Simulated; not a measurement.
# The substitutional impurity Ca_Mg in MgO (Fm-3m) at charge 0

Wanted: the geometry of Ca_Mg at charge 0 in MgO (Fm-3m), and the states that it brings. We take a cell of 54 host atoms with 1 Mg taken out and 1 Ca put in.

Calculated with an electronic-structure code; plane-wave PAW DFT, r2SCAN; relaxation and single points of a defect supercell.

**1. The starting structure**

The cell holds 54 atoms: 26 Mg, 27 O and 1 Ca. Cell: a = 8.925 Å, b = 8.925 Å, c = 8.925 Å, α = 60.0°, β = 60.0°, γ = 60.0°. It derives from MgO (space group Fm-3m). Nearest the centre at fractional (0.667, 0.667, 0.333): Ca51 at 0.00 Å, O28 at 2.10 Å, O44 at 2.10 Å, O32 at 2.10 Å, O34 at 2.10 Å, O46 at 2.10 Å, O50 at 2.10 Å, Mg9 at 2.98 Å.

Screening for the image-charge correction: ε∞ = 3.24, ε0 = 10.37, from a response run on this crystal (DFPT, PBEsol) at that run's own cell.

The cell's shortest repeat is 8.9 Å.

**2. Relaxing the atoms, r2SCAN**

Random displacements of about 0.05 Å break the site symmetry at the start, so that the relaxation can reach a distorted minimum if there is one. Forces are taken at one point at (¼, ¼, ¼).

The input, q0.relax/input.yaml:

```yaml
crystal:
  lattice:
    - [0.0, 6.31124291, 6.31124291]
    - [6.31124291, 0.0, 6.31124291]
    - [6.31124291, 6.31124291, 0.0]
  atoms:
    - { symbol: Mg, position: [0.0, 0.0, 0.0] }
    - { symbol: O, position: [0.16666667, 0.16666667, 0.16666667] }
    - { symbol: Mg, position: [0.0, 0.0, 0.33333333] }
    - { symbol: O, position: [0.16666667, 0.16666667, 0.5] }
    - { symbol: Mg, position: [0.0, 0.0, 0.66666667] }
    - { symbol: O, position: [0.16666667, 0.16666667, 0.83333333] }
    - { symbol: Mg, position: [0.0, 0.33333333, 0.0] }
    - { symbol: O, position: [0.16666667, 0.5, 0.16666667] }
    - { symbol: Mg, position: [0.0, 0.33333333, 0.33333333] }
    - { symbol: O, position: [0.16666667, 0.5, 0.5] }
    - { symbol: Mg, position: [0.0, 0.33333333, 0.66666667] }
    - { symbol: O, position: [0.16666667, 0.5, 0.83333333] }
    - { symbol: Mg, position: [0.0, 0.66666667, 0.0] }
    - { symbol: O, position: [0.16666667, 0.83333333, 0.16666667] }
    - { symbol: Mg, position: [0.0, 0.66666667, 0.33333333] }
    - { symbol: O, position: [0.16666667, 0.83333333, 0.5] }
    - { symbol: Mg, position: [0.0, 0.66666667, 0.66666667] }
    - { symbol: O, position: [0.16666667, 0.83333333, 0.83333333] }
    - { symbol: Mg, position: [0.33333333, 0.0, 0.0] }
    - { symbol: O, position: [0.5, 0.16666667, 0.16666667] }
    - { symbol: Mg, position: [0.33333333, 0.0, 0.33333333] }
    - { symbol: O, position: [0.5, 0.16666667, 0.5] }
    - { symbol: Mg, position: [0.33333333, 0.0, 0.66666667] }
    - { symbol: O, position: [0.5, 0.16666667, 0.83333333] }
    - { symbol: Mg, position: [0.33333333, 0.33333333, 0.0] }
    - { symbol: O, position: [0.5, 0.5, 0.16666667] }
    - { symbol: Mg, position: [0.33333333, 0.33333333, 0.33333333] }
    - { symbol: O, position: [0.5, 0.5, 0.5] }
    - { symbol: Mg, position: [0.33333333, 0.33333333, 0.66666667] }
    - { symbol: O, position: [0.5, 0.5, 0.83333333] }
    - { symbol: Mg, position: [0.33333333, 0.66666667, 0.0] }
    - { symbol: O, position: [0.5, 0.83333333, 0.16666667] }
    - { symbol: Mg, position: [0.33333333, 0.66666667, 0.33333333] }
    - { symbol: O, position: [0.5, 0.83333333, 0.5] }
    - { symbol: Mg, position: [0.33333333, 0.66666667, 0.66666667] }
    - { symbol: O, position: [0.5, 0.83333333, 0.83333333] }
    - { symbol: Mg, position: [0.66666667, 0.0, 0.0] }
    - { symbol: O, position: [0.83333333, 0.16666667, 0.16666667] }
    - { symbol: Mg, position: [0.66666667, 0.0, 0.33333333] }
    - { symbol: O, position: [0.83333333, 0.16666667, 0.5] }
    - { symbol: Mg, position: [0.66666667, 0.0, 0.66666667] }
    - { symbol: O, position: [0.83333333, 0.16666667, 0.83333333] }
    - { symbol: Mg, position: [0.66666667, 0.33333333, 0.0] }
    - { symbol: O, position: [0.83333333, 0.5, 0.16666667] }
    - { symbol: Mg, position: [0.66666667, 0.33333333, 0.33333333] }
    - { symbol: O, position: [0.83333333, 0.5, 0.5] }
    - { symbol: Mg, position: [0.66666667, 0.33333333, 0.66666667] }
    - { symbol: O, position: [0.83333333, 0.5, 0.83333333] }
    - { symbol: Mg, position: [0.66666667, 0.66666667, 0.0] }
    - { symbol: O, position: [0.83333333, 0.83333333, 0.16666667] }
    - { symbol: Ca, position: [0.66666667, 0.66666667, 0.33333333] }
    - { symbol: O, position: [0.83333333, 0.83333333, 0.5] }
    - { symbol: Mg, position: [0.66666667, 0.66666667, 0.66666667] }
    - { symbol: O, position: [0.83333333, 0.83333333, 0.83333333] }
  host:
    repeats: [3, 3, 3]
    atoms:
      - { symbol: Mg, position: [0.0, 0.0, 0.0] }
      - { symbol: O, position: [0.5, 0.5, 0.5] }
basis:
  ecutwfc: 500
  xc_grid: 2
hamiltonian:
  xc: r2scan
  pseudopotentials: { kind: paw, paw: { folder: soft_1 } }
kpoints:
  mp_grid: { grid: [1, 1, 1], shift: [0.25, 0.25, 0.25] }
scf:
  occupations: { method: fixed }
  max_iter: 100
output:
  forces: true
  charged_corrections:
    epsilon: 3.24
    static_epsilon: 10.37
    defect_position: [0.666667, 0.666667, 0.333333]
relax:
  f_tol: 0.02
  max_steps: 80
  random_displacement: { amplitude: 0.05, seed: 1636 }
checkpoint:
  write: "../q0.relax.run"
  compress: false
  write_wavefunctions: true
  write_every: 100000
```

Run with:

```sh
dft run input.yaml --threads 4 --pin off --max-ram 7536MiB --backend cpu --events-out ev --progress --plain --runs-dir out
```

Numbers of over 12 decimals in the logs are rounded to 6 here.

The log of the run:

```text
[... repeated set-up lines and file paths are left out, and long positions are rounded to six places ...]
Engine: dft, aarch64-unknown-linux-gnu
Pseudopotentials: kind: paw
Pseudopotential: Mg, paw, valence charge 10, recommended cutoff 500 eV (meta_gga), soft_1/Mg.paw
Pseudopotential: O, paw, valence charge 6, recommended cutoff 500 eV (meta_gga), soft_1/O.paw
Pseudopotential: Ca, paw, valence charge 10, recommended cutoff 500 eV (meta_gga), soft_1/Ca.paw
Functional definition: r2SCAN
  parameter k0 = 0.174
  parameter k1 = 0.065
  parameter a1 = 4.9479
  exchange = r2scan_x(k0 = k0, k1 = k1, a1 = a1)
  correlation = r2scan_c
Crystal: 54 atoms, lattice volume = 502.776 Å³
Basis set: ecut = 500 eV, 12675 PW (Γ), exchange–correlation on 144×144×144 points (8 copies of the dense FFT grid, shifted against one another)
Bands: 270, of which v1, the nominal top of the filled ones, is band 216 counted from 1 (215 counted from 0)
Symmetry: 1 space group operations
k-points: 1
Non-local potential: Mg, projectors of the file, l = 0: 3, l = 1: 2, l = 2: 1
Non-local potential: O, projectors of the file, l = 0: 2, l = 1: 2, l = 2: 1
Non-local potential: Ca, projectors of the file, l = 0: 3, l = 1: 2, l = 2: 2
PAW form: soft (Blöchl's): semilocal exchange-correlation on the pseudo side does not see the compensation charge
PAW frozen core: Mg, regenerated for the run's functional (the file was generated under x = pbe(κ = 0.804, μ = 0.219515), c = pbe(β = 0.066725))
PAW frozen core: O, regenerated for the run's functional (the file was generated under x = pbe(κ = 0.804, μ = 0.219515), c = pbe(β = 0.066725))
PAW frozen core: Ca, regenerated for the run's functional (the file was generated under x = pbe(κ = 0.804, μ = 0.219515), c = pbe(β = 0.066725))
PAW one-centre angular grid: Mg, 302 points (default); XC on 224 Gauss nodes
PAW one-centre angular grid: O, 302 points (default); XC on 160 Gauss nodes
PAW one-centre angular grid: Ca, 302 points (default); XC on 160 Gauss nodes
Initial density: superposition of atomic densities (chi_scale 0.1, normalization cell, long waves kept (reshape's long-wave potential 0.07 eV rms))
Initial wavefunctions: pseudopotential atomic-orbital guess
Functional: x = r2scan, c = r2scan; τ floored in thin density (d = 2e-4 eV/Å³)
SCF iter   1: F=—  HF=-67337.538039 eV  |F-HF|=—  |Δ(HF+E_count)|=         —  Δρ=8.05e-2  dr2=2.28e1  dr2_τ=2.09e0  ethr=3.10e-3  ⟨swp⟩=7.0  Hψ=828  notcnv=0  defer=50
preconditioner: auto → Resta (q_TF=auto, 2.660 Å⁻¹)  ε∞=3.0  [insulator: Δε(μ)=5.248 eV  Ē_g=17.357 eV  n_scr=168 (ndim 8)  ℏωp=24.7 eV  f_vac=0.000  ε∞_Penn≈3.0]
SCF iter   2: F=—  HF=-67342.904127 eV  |F-HF|=—  |Δ(HF+E_count)|=    5.37e0  Δρ=4.06e-2  dr2=6.07e0  dr2_τ=2.73e-1  ethr=3.10e-3  ⟨swp⟩=4.0  Hψ=490  notcnv=0  defer=50
SCF iter   3: F=—  HF=-67346.266785 eV  |F-HF|=—  |Δ(HF+E_count)|=    3.36e0  Δρ=1.09e-2  dr2=3.09e-1  dr2_τ=4.78e-2  ethr=1.40e-3  ⟨swp⟩=4.0  Hψ=709  notcnv=0  defer=52
SCF iter   4: F=—  HF=-67346.466111 eV  |F-HF|=—  |Δ(HF+E_count)|=   1.99e-1  Δρ=3.77e-3  dr2=6.07e-2  dr2_τ=8.04e-3  ethr=7.16e-5  ⟨swp⟩=4.0  Hψ=338  notcnv=0  defer=52
SCF iter   5: F=—  HF=-67346.461597 eV  |F-HF|=—  |Δ(HF+E_count)|=   4.51e-3  Δρ=8.09e-4  dr2=1.79e-3  dr2_τ=1.79e-4  ethr=1.40e-5  ⟨swp⟩=3.0  Hψ=338  notcnv=0  defer=52
SCF iter   6: F=—  HF=-67346.464762 eV  |F-HF|=—  |Δ(HF+E_count)|=   3.17e-3  Δρ=2.22e-4  dr2=1.56e-4  dr2_τ=2.31e-5  ethr=4.14e-7  ⟨swp⟩=2.0  Hψ=384  notcnv=0  defer=52
SCF iter   7: F=—  HF=-67346.464774 eV  |F-HF|=—  |Δ(HF+E_count)|=   1.17e-5  Δρ=6.46e-5  dr2=1.36e-5  dr2_τ=2.01e-6  ethr=3.62e-8  ⟨swp⟩=2.0  Hψ=333  notcnv=0  defer=52
SCF iter   8: F=-67346.464777 eV  HF=-67346.464777 eV  |F-HF|=2.34e-7  |Δ(HF+E_count)|=   2.74e-6  Δρ=1.27e-5  dr2=5.32e-7  dr2_τ=8.54e-8  ethr=2.31e-9  ⟨swp⟩=4.0  Hψ=791  notcnv=0
SCF 1 converged in 8 iterations: F = -67346.464777 eV  dr2 = 5.32e-7
  greatest PAW one-centre occupation: 1.000 electrons in one spin orbital (limit 2), on the Mg atom at site 38 (counted from 0), in its partial waves of l = 0
relax step   1: F+E_penalty+E_count = -67346.46477687 eV  Δ(F+E_penalty+E_count) = +0.000e0 eV  max|allowed force component| = 3.390e0 eV/Å  Δτ_max = 0.0000 Å  (8 SCF iters, dr2 threshold 1.00e-5 eV, accepted)
[... the SCF cycles and remarks between the steps are left out from here to the last step ...]
relax step   2: F+E_penalty+E_count = -67347.98856810 eV  Δ(F+E_penalty+E_count) = -1.524e0 eV  max|allowed force component| = 7.921e-1 eV/Å  Δτ_max = 0.1244 Å  (6 SCF iters, dr2 threshold 1.00e-4 eV, accepted)
relax step   3: F+E_penalty+E_count = -67348.32375064 eV  Δ(F+E_penalty+E_count) = -3.352e-1 eV  max|allowed force component| = 4.749e-2 eV/Å  Δτ_max = 0.0539 Å  (6 SCF iters, dr2 threshold 3.92e-5 eV, accepted)
SCF iter   1: F=—  HF=-67348.324401 eV  |F-HF|=—  |Δ(HF+E_count)|=         —  Δρ=4.19e-4  dr2=5.25e-4  dr2_τ=4.44e-3  ethr=1.68e-6  ⟨swp⟩=5.0  Hψ=481  notcnv=0  defer=52
SCF iter   2: F=—  HF=-67348.324399 eV  |F-HF|=—  |Δ(HF+E_count)|=   1.38e-6  Δρ=2.32e-4  dr2=1.67e-4  dr2_τ=1.27e-5  ethr=1.22e-7  ⟨swp⟩=2.0  Hψ=402  notcnv=0  defer=52
SCF iter   3: F=—  HF=-67348.324434 eV  |F-HF|=—  |Δ(HF+E_count)|=   3.45e-5  Δρ=5.39e-5  dr2=8.22e-6  dr2_τ=2.01e-6  ethr=3.87e-8  ⟨swp⟩=2.0  Hψ=437  notcnv=0  defer=49
SCF iter   4: F=—  HF=-67348.325031 eV  |F-HF|=—  |Δ(HF+E_count)|=   5.98e-4  Δρ=2.04e-5  dr2=8.54e-7  dr2_τ=1.34e-7  ethr=1.90e-9  ⟨swp⟩=2.0  Hψ=332  notcnv=0  defer=49
SCF iter   5: F=—  HF=-67348.325032 eV  |F-HF|=—  |Δ(HF+E_count)|=   6.65e-7  Δρ=6.90e-6  dr2=1.38e-7  dr2_τ=1.70e-8  ethr=1.98e-10  ⟨swp⟩=2.0  Hψ=332  notcnv=0  defer=49
SCF iter   6: F=-67348.325032 eV  HF=-67348.325032 eV  |F-HF|=2.28e-9  |Δ(HF+E_count)|=   5.78e-8  Δρ=1.49e-6  dr2=7.06e-9  dr2_τ=9.42e-10  ethr=2.31e-11  ⟨swp⟩=4.0  Hψ=745  notcnv=0
SCF 4 converged in 6 iterations: F = -67348.325032 eV  dr2 = 7.06e-9
relax step   4: F+E_penalty+E_count = -67348.32503219 eV  Δ(F+E_penalty+E_count) = -1.282e-3 eV  max|allowed force component| = 2.959e-3 eV/Å  Δτ_max = 0.0035 Å  (6 SCF iters, accepted)
NSCF: frozen V_eff on 1 k-points
the band table was solved once a step of the walk had ended and its energy, with any forces and stress, was formed, with the checks that follow a solve (1135 applications of the Hamiltonian). They found nothing against the state; [...]
iter 1 solved again at ethr=1.60e-12 eV; its pass at ethr=3.10e-3 eV (dr2=6.90e-9 eV) is discarded
SCF iter   1: F=—  HF=-67348.325032 eV  |F-HF|=—  |Δ(HF+E_count)|=         —  Δρ=1.49e-6  dr2=7.08e-9  dr2_τ=9.43e-10  ethr=1.60e-12  ⟨swp⟩=2.0  Hψ=833  notcnv=0
SCF iter   2: F=-67348.325032 eV  HF=-67348.325032 eV  |F-HF|=6.40e-10  |Δ(HF+E_count)|=  1.60e-10  Δρ=4.74e-7  dr2=6.78e-10  dr2_τ=1.70e-10  ethr=1.60e-12  ⟨swp⟩=3.0  Hψ=540  notcnv=0
SCF 5 converged in 2 iterations: F = -67348.325032 eV  dr2 = 6.78e-10
NSCF: frozen V_eff on 1 k-points
the band table was solved once a step of the walk had ended and its energy, with any forces and stress, was formed, with the checks that follow a solve (798 applications of the Hamiltonian). They found nothing against the state; [...]
SCF converged after 2 iterations
Free energy (F): -67348.325032 eV
Harris-Foulkes:  -67348.325032 eV  (|F-HF|=6.40e-10)
Internal energy: -67348.325032 eV  (E = F + TS)
E sigma→0 (E₀):  -67348.325032 eV
Fermi energy:    7.874434 eV
--- Per-component energies (eV) ---
  E_band       = -8144.569003
  E_kinetic    = 6802.653801
  E_local      = -44772.784101  (includes V_loc(G=0)·N_el)
  E_nonlocal   = 6557.024699
  E_hartree    = 14899.868835
  E_xc         = -2771.054048
  E_vxc        = -3987.578624  (∫ρ·V_xc dr)
  E_paw        = -13236.999682  (= ΣΔE_a)
  E_vpaw       = -2796.827447  (= ΣTr[D̂ρ^β])
  E_aug_tail   = 0.007444  (compensation charges beyond the density's cutoff)
  E_vtau       = 253.197843  (kinetic-family band-sum trace: ∫τ·v_τ [+ j·A + Jᵃ·Aᵃ] dr)
  E_ewald      = -34825.277496
  E_core_change = -1.764486  (= ΣΔE_core)
  E_smearing   = -0.000000  (= −TS)
  E_closure    = -0.000000  (closes the sum)
  Σ components = -67348.325032   (vs F -67348.325032, Δ=0.00e0)
--- Forces (eV/Å), atoms counted from 1 ---
  atom   1  Mg    -0.00032949    -0.00122247    -0.00026956
  atom   2  O      0.00026268    -0.00043906     0.00100289
  [... 25 atoms left out ...]
  atom  28  O     -0.00103270     0.00195820    -0.00092041
  [... 3 atoms left out ...]
  atom  32  O      0.00291480    -0.00058881     0.00213689
  [... 1 atom left out ...]
  atom  34  O     -0.00022036    -0.00276658     0.00146497
  atom  35  Mg     0.00017932    -0.00046740     0.00006294
  [... 8 atoms left out ...]
  atom  44  O     -0.00034643     0.00196653    -0.00214098
  [... 1 atom left out ...]
  atom  46  O     -0.00150169    -0.00006139    -0.00240675
  atom  47  Mg    -0.00076951    -0.00063676     0.00056341
  [... 2 atoms left out ...]
  atom  50  O      0.00176398    -0.00281533     0.00031368
  atom  51  Ca     0.00072022     0.00028237     0.00009413
  [... 1 atom left out ...]
  atom  53  Mg    -0.00000631    -0.00003406    -0.00019121
  [... 1 atom left out ...]
  max |Σ_I F_I| component: 1.20e-2 eV/Å
--- Band table (eV) ---
  k-point 0: bands = ["-67.0706", "-67.0685", "-67.0683", "-67.0680", [... 262 left out ...] "21.4327", "21.4816", "21.4820", "21.5380"]
--- Relaxed structure (4 steps of the walk, 4 accepted, 0 SCFs on fresh bases) ---
  F+E_penalty+E_count = -67348.32503219 eV   max|allowed force component| = 2.959e-3 eV/Å
  atoms:
    - { symbol: Mg, position: [0.000950, 0.001218, -0.001298] }
    - { symbol: O, position: [0.166544, 0.166820, 0.166431] }
    [... 25 atoms left out ...]
    - { symbol: O, position: [0.491619, 0.491960, 0.508104] }
    [... 3 atoms left out ...]
    - { symbol: O, position: [0.491662, 0.841835, 0.158158] }
    [... 1 atom left out ...]
    - { symbol: O, position: [0.491522, 0.841725, 0.508017] }
    - { symbol: Mg, position: [0.330219, 0.666846, 0.669409] }
    [... 8 atoms left out ...]
    - { symbol: O, position: [0.841603, 0.491970, 0.158119] }
    [... 1 atom left out ...]
    - { symbol: O, position: [0.841484, 0.491824, 0.507986] }
    - { symbol: Mg, position: [0.666548, 0.330516, 0.669421] }
    [... 2 atoms left out ...]
    - { symbol: O, position: [0.841509, 0.841720, 0.158032] }
    - { symbol: Ca, position: [0.666569, 0.666831, 0.333078] }
    [... 1 atom left out ...]
    - { symbol: Mg, position: [0.666525, 0.666817, 0.669433] }
    [... 1 atom left out ...]
```

Wall time 56 s (4 threads of Arm Neoverse V1, shared host); peak memory 1.5 GiB.

Relaxation path:

```
step  energy less that of the first step (eV)  largest force component (eV/Å)
   1                                   0.0000                          3.3904
   2                                  -1.5238                          0.7921
   3                                  -1.8590                          0.0475
   4                                  -1.8603                          0.0030
```

The atoms that moved most (Å, from the sites as typed, ahead of the random displacement, the mean shift of all atoms taken out):

```
atom      dx      dy      dz  length
 O46  -0.001   0.104  -0.001   0.104
 O44  -0.104   0.001   0.001   0.104
 O50  -0.001  -0.001   0.104   0.104
 O34   0.104  -0.001  -0.001   0.104
 O28   0.001   0.001  -0.104   0.104
 O32   0.000  -0.104   0.001   0.104
Mg47   0.000   0.019  -0.019   0.027
Mg35   0.019   0.000  -0.019   0.027
```

The largest force component ends at 0.0030 eV/Å, within the tolerance of 0.02 eV/Å. The energy fell by 1.86 eV, counted from the randomly displaced start.

Neighbours of Ca51 at the end:

```
atom  distance (Å)
 O44         2.208
 O28         2.208
 O46         2.208
 O32         2.208
 O50         2.208
 O34         2.208
Mg15         3.002
 Mg9         3.002
Mg45         3.002
Mg53         3.002
Mg39         3.002
Mg33         3.002
Mg47         3.002
Mg49         3.002
Mg13         3.002
Mg21         3.002
```

(Continued in part 2 of 2.)

[Logs are printed without paths, hosts, clocks, repeated set-up lines and the standing remarks that a program may print on its own settings, such as how far it seeks lower states.]

[Hosts, paths, dates, database ids (printed as entryN), source tags and the programs' standing remarks are cut or masked in the printed files.]

[A defect's name tells the site on which it was built; relaxed atoms can leave that site.]

[For some hosts the program warned that the k-mesh of the response run may be too coarse for force constants and the static dielectric constant; such warnings are not shown here.]
